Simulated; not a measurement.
# Charge state +1 of H_i (6-fold void) in NaZnF3 (Pnma), part 3 of 3

One charge state (+1) of a hydrogen interstitial in NaZnF3 (Pnma), run in a cell of 80 host atoms with 1 H put in.

Plane-wave PAW DFT, PBEsol; relaxation and single points of a defect supercell at fixed charge in a uniform background.

So far. Step 3 (Single point): Under PBEsol at the zone centre alone, the highest filled state is spread over 27 of 81 atoms, and the lowest empty one, 3.68 eV above it, is spread over 71 of 81 atoms.

### 4. One more run at this charge

Level of this step: plane-wave PAW DFT, PBEsol; relaxation of a defect supercell at fixed charge, one choice changed.

The first relaxation is repeated from another random start, with a change in its input.

The input, qp1.try0/input.yaml:

```yaml
crystal:
  lattice:
    - [-5.59544972, 7.75393959, 5.39792223]
    - [5.59544972, -7.75393959, 5.39792223]
    - [5.59544972, 7.75393959, -5.39792223]
  atoms:
    - { symbol: Na, position: [0.38315292, 0.47914882, 0.8459959] }
    - { symbol: Na, position: [0.38315292, 0.97914882, 0.3459959] }
    - { symbol: Na, position: [0.88315292, 0.47914882, 0.3459959] }
    - { symbol: Na, position: [0.88315292, 0.97914882, 0.8459959] }
    - { symbol: Na, position: [0.38315292, 0.03715702, 0.9040041] }
    - { symbol: Na, position: [0.38315292, 0.53715702, 0.4040041] }
    - { symbol: Na, position: [0.88315292, 0.03715702, 0.4040041] }
    - { symbol: Na, position: [0.88315292, 0.53715702, 0.9040041] }
    - { symbol: Na, position: [0.11684708, 0.46284298, 0.0959959] }
    - { symbol: Na, position: [0.11684708, 0.96284298, 0.5959959] }
    - { symbol: Na, position: [0.61684708, 0.46284298, 0.5959959] }
    - { symbol: Na, position: [0.61684708, 0.96284298, 0.0959959] }
    - { symbol: Na, position: [0.11684708, 0.02085118, 0.1540041] }
    - { symbol: Na, position: [0.11684708, 0.52085118, 0.6540041] }
    - { symbol: Na, position: [0.61684708, 0.02085118, 0.6540041] }
    - { symbol: Na, position: [0.61684708, 0.52085118, 0.1540041] }
    - { symbol: Zn, position: [0.0, 0.25, 0.75] }
    - { symbol: Zn, position: [0.0, 0.75, 0.25] }
    - { symbol: Zn, position: [0.5, 0.25, 0.25] }
    - { symbol: Zn, position: [0.5, 0.75, 0.75] }
    - { symbol: Zn, position: [0.25, 0.25, 0.5] }
    - { symbol: Zn, position: [0.25, 0.75, 0.0] }
    - { symbol: Zn, position: [0.75, 0.25, 0.0] }
    - { symbol: Zn, position: [0.75, 0.75, 0.5] }
    - { symbol: Zn, position: [0.0, 0.25, 0.25] }
    - { symbol: Zn, position: [0.0, 0.75, 0.75] }
    - { symbol: Zn, position: [0.5, 0.25, 0.75] }
    - { symbol: Zn, position: [0.5, 0.75, 0.25] }
    - { symbol: Zn, position: [0.25, 0.25, 0.0] }
    - { symbol: Zn, position: [0.25, 0.75, 0.5] }
    - { symbol: Zn, position: [0.75, 0.25, 0.5] }
    - { symbol: Zn, position: [0.75, 0.75, 0.0] }
    - { symbol: F, position: [0.07070169, 0.49810265, 0.87186043] }
    - { symbol: F, position: [0.07070169, 0.99810265, 0.37186043] }
    - { symbol: F, position: [0.57070169, 0.49810265, 0.37186043] }
    - { symbol: F, position: [0.57070169, 0.99810265, 0.87186043] }
    - { symbol: F, position: [0.37624222, 0.19884127, 0.37813957] }
    - { symbol: F, position: [0.37624222, 0.69884127, 0.87813957] }
    - { symbol: F, position: [0.87624222, 0.19884127, 0.87813957] }
    - { symbol: F, position: [0.87624222, 0.69884127, 0.37813957] }
    - { symbol: F, position: [0.42929831, 0.30115873, 0.92740095] }
    - { symbol: F, position: [0.42929831, 0.80115873, 0.42740095] }
    - { symbol: F, position: [0.92929831, 0.30115873, 0.42740095] }
    - { symbol: F, position: [0.92929831, 0.80115873, 0.92740095] }
    - { symbol: F, position: [0.12375778, 0.00189735, 0.82259905] }
    - { symbol: F, position: [0.12375778, 0.50189735, 0.32259905] }
    - { symbol: F, position: [0.62375778, 0.00189735, 0.32259905] }
    - { symbol: F, position: [0.62375778, 0.50189735, 0.82259905] }
    - { symbol: F, position: [0.42929831, 0.00189735, 0.12813957] }
    - { symbol: F, position: [0.42929831, 0.50189735, 0.62813957] }
    - { symbol: F, position: [0.92929831, 0.00189735, 0.62813957] }
    - { symbol: F, position: [0.92929831, 0.50189735, 0.12813957] }
    - { symbol: F, position: [0.12375778, 0.30115873, 0.62186043] }
    - { symbol: F, position: [0.12375778, 0.80115873, 0.12186043] }
    - { symbol: F, position: [0.62375778, 0.30115873, 0.12186043] }
    - { symbol: F, position: [0.62375778, 0.80115873, 0.62186043] }
    - { symbol: F, position: [0.07070169, 0.19884127, 0.07259905] }
    - { symbol: F, position: [0.07070169, 0.69884127, 0.57259905] }
    - { symbol: F, position: [0.57070169, 0.19884127, 0.57259905] }
    - { symbol: F, position: [0.57070169, 0.69884127, 0.07259905] }
    - { symbol: F, position: [0.37624222, 0.49810265, 0.17740095] }
    - { symbol: F, position: [0.37624222, 0.99810265, 0.67740095] }
[... 10 lines left out ...]
    - { symbol: F, position: [0.32200797, 0.17783056, 0.10582259] }
    - { symbol: F, position: [0.32200797, 0.67783056, 0.60582259] }
    - { symbol: F, position: [0.82200797, 0.17783056, 0.60582259] }
    - { symbol: F, position: [0.82200797, 0.67783056, 0.10582259] }
    - { symbol: F, position: [0.32200797, 0.21618538, 0.64417741] }
    - { symbol: F, position: [0.32200797, 0.71618538, 0.14417741] }
    - { symbol: F, position: [0.82200797, 0.21618538, 0.14417741] }
    - { symbol: F, position: [0.82200797, 0.71618538, 0.64417741] }
  supercell: [1, 1, 1]
  defects:
    - { interstitial: { symbol: H, position: [0.241095, 0.45083, 0.559345] } }
total_charge: 1
basis:
  ecutwfc: 420
  xc_grid: 2
hamiltonian:
  xc: pbesol
kpoints:
  mp_grid: { grid: [1, 1, 1] }
scf:
  occupations: { method: fixed }
  max_iter: 100
output:
  forces: true
  charged_corrections:
    epsilon: 2.34
    static_epsilon: [8.15, 14.76, 7.91]
    defect_position: [0.241095, 0.45083, 0.559345]
relax:
  f_tol: 0.2
  max_steps: 40
  random_displacement: { amplitude: 0.08, seed: 8354 }
```

Started as:

```sh
> dft run input.yaml --threads 4 --pin off --max-ram 6594MiB --backend cpu --events-out ev --progress --plain --runs-dir out
```

Numbers of over 12 decimals in the logs are rounded to 6 here.

Log:

```text
[...]
Crystal: 81 atoms, lattice volume = 936.794 Å³
Basis set: ecut = 420 eV, 18313 PW (Γ), exchange–correlation on 150×150×150 points (8 copies of the dense FFT grid, shifted against one another)
Bands: 417, of which v1, the nominal top of the filled ones, is band 336 counted from 1 (335 counted from 0)
Symmetry: 1 space group operations
k-points: 1
[...]
SCF iter   1: F=—  HF=-114611.785937 eV  |F-HF|=—  |Δ(HF+E_count)|=         —  Δρ=1.62e-2  dr2=3.27e0  ethr=1.77e-3  ⟨swp⟩=4.0  Hψ=1381  notcnv=0  defer=79
[...]
SCF iter   8: F=-114610.593846 eV  HF=-114610.593920 eV  |F-HF|=7.40e-5  |Δ(HF+E_count)|=   2.34e-5  Δρ=9.80e-5  dr2=9.25e-5  ethr=1.49e-8  ⟨swp⟩=2.0  Hψ=1418  notcnv=0
SCF 1 converged in 8 iterations: F = -114610.593846 eV  dr2 = 9.25e-5
[...]
relax step   1: F+E_penalty+E_count = -114610.59384632 eV  Δ(F+E_penalty+E_count) = +0.000e0 eV  max|allowed force component| = 1.993e0 eV/Å  Δτ_max = 0.0000 Å  (8 SCF iters, dr2 threshold 1.00e-4 eV, accepted)
[...]
relax step   2: F+E_penalty+E_count = -114612.68764610 eV  Δ(F+E_penalty+E_count) = -2.094e0 eV  max|allowed force component| = 1.341e0 eV/Å  Δτ_max = 0.1937 Å  (7 SCF iters, dr2 threshold 1.00e-4 eV, accepted)
[...]
relax step   5: F+E_penalty+E_count = -114615.27561365 eV  Δ(F+E_penalty+E_count) = -3.304e-1 eV  max|allowed force component| = 1.153e0 eV/Å  Δτ_max = 0.1948 Å  (6 SCF iters, dr2 threshold 1.00e-4 eV, accepted)
[...]
atom  14  Na     0.00713825     0.00525156     0.00167373
  [... 5 atoms left out ...]
  atom  20  Zn    -0.04081789     0.02694464    -0.00348952
  atom  21  Zn     0.02203868    -0.00439798     0.02946741
  [... 21 atoms left out ...]
  atom  43  F      0.00859938     0.00047629    -0.00680688
  [... 6 atoms left out ...]
  atom  50  F      0.02536686    -0.02358984     0.03776731
  [... 2 atoms left out ...]
  atom  53  F     -0.00124127    -0.00067952    -0.01509236
  [... 11 atoms left out ...]
  atom  65  F     -0.00676860    -0.00132135     0.00381834
  [... 8 atoms left out ...]
  atom  74  F      0.04025577    -0.08295529    -0.01899662
[...]
atom  81  H     -0.03954793     0.09948200    -0.02604127
  max |Σ_I F_I| component: 6.88e-5 eV/Å
[...]
--- Band table (eV) ---
[...]
--- Relaxed structure (9 steps of the walk, 9 accepted, 0 SCFs on fresh bases) ---
  F+E_penalty+E_count = -114615.62265014 eV   max|allowed force component| = 9.948e-2 eV/Å
  atoms:
    - { symbol: Na, position: [0.381855, 0.478298, 0.850996] }
    - { symbol: Na, position: [0.382361, 0.980925, 0.340966] }
[...]
- { symbol: Na, position: [0.373806, 0.524085, 0.378567] }
[...]
- { symbol: Na, position: [0.095488, 0.507990, 0.652523] }
[...]
- { symbol: Zn, position: [0.529082, 0.790297, 0.780768] }
    - { symbol: Zn, position: [0.235606, 0.226192, 0.490379] }
[...]
- { symbol: F, position: [0.922438, 0.296681, 0.421916] }
[...]
- { symbol: F, position: [0.410090, 0.494901, 0.622150] }
    [... 2 atoms left out ...]
    - { symbol: F, position: [0.121119, 0.297034, 0.617590] }
    [... 11 atoms left out ...]
    - { symbol: F, position: [0.176959, 0.281654, 0.356968] }
    [... 8 atoms left out ...]
    - { symbol: F, position: [0.315831, 0.628318, 0.601525] }
    [... 6 atoms left out ...]
    - { symbol: H, position: [0.343832, 0.542467, 0.598964] }
[key lines of the parts left out:]
SCF converged after 9 iterations
Free energy (F): -114615.622650 eV
Fermi energy:    3.423535 eV
```

Run time: 88 s. Hardware: 4 threads of Arm Neoverse V2, shared host; peak memory 1.5 GiB; 5.5 min of CPU time.

The run converged with other settings, drawn as a test and not checked for convergence; the results below rest on the first set.

What was changed: loose forces.

Its energy stands 0.258 eV above that of the sound run.

### 5. Summary of results

```json
{"charge": "+1", "total moment": "none, the run has no spin polarisation", "energy gained in the first finished relaxation of this state as set up": "5.19 eV, from the start as set up", "largest displacement from the places given at the start": "0.93 Å", "neighbours of H81": "F 1.14, F 1.16, Na 2.23, Na 2.50, F 2.54, F 2.54 Å", "highest filled state at the first k-point": "spread over 27 of 81 atoms", "lowest empty state at the first k-point": "3.68 eV above it, spread over 71 of 81 atoms"}
```

What this shows: At charge +1 the cell relaxes by 5.19 eV from its start (a figure that depends in part on that start) in its first finished relaxation; after the last one (PBEsol) atoms stand up to 0.93 Å from the places given at the start; at the first k-point the highest filled state is spread over 27 of 81 atoms and the lowest empty one lies 3.68 eV above it. The energy fell by 5.194 eV from the randomly displaced start; against the sites as typed, H81 ends farthest off, by 0.93 Å, once the mean shift is taken out. H81 ends 0.93 Å from where it was put, so the defect's name tells the start alone. Limits: sampling at the zone centre alone can move energies of charged and open-shell states by tenths of an eV or more in cells of this size; PBEsol makes the gap too small and tends to spread out bound carriers.

[Logs are printed without paths, hosts, clocks, repeated set-up lines and the standing remarks that a program may print on its own settings, such as how far it seeks lower states.]

[Hosts, paths, dates, database ids (printed as entryN), source tags and the programs' standing remarks are cut or masked in the printed files.]

[A defect's name tells the site on which it was built; relaxed atoms can leave that site.]

[For some hosts the program warned that the k-mesh of the response run may be too coarse for force constants and the static dielectric constant; such warnings are not shown here.]
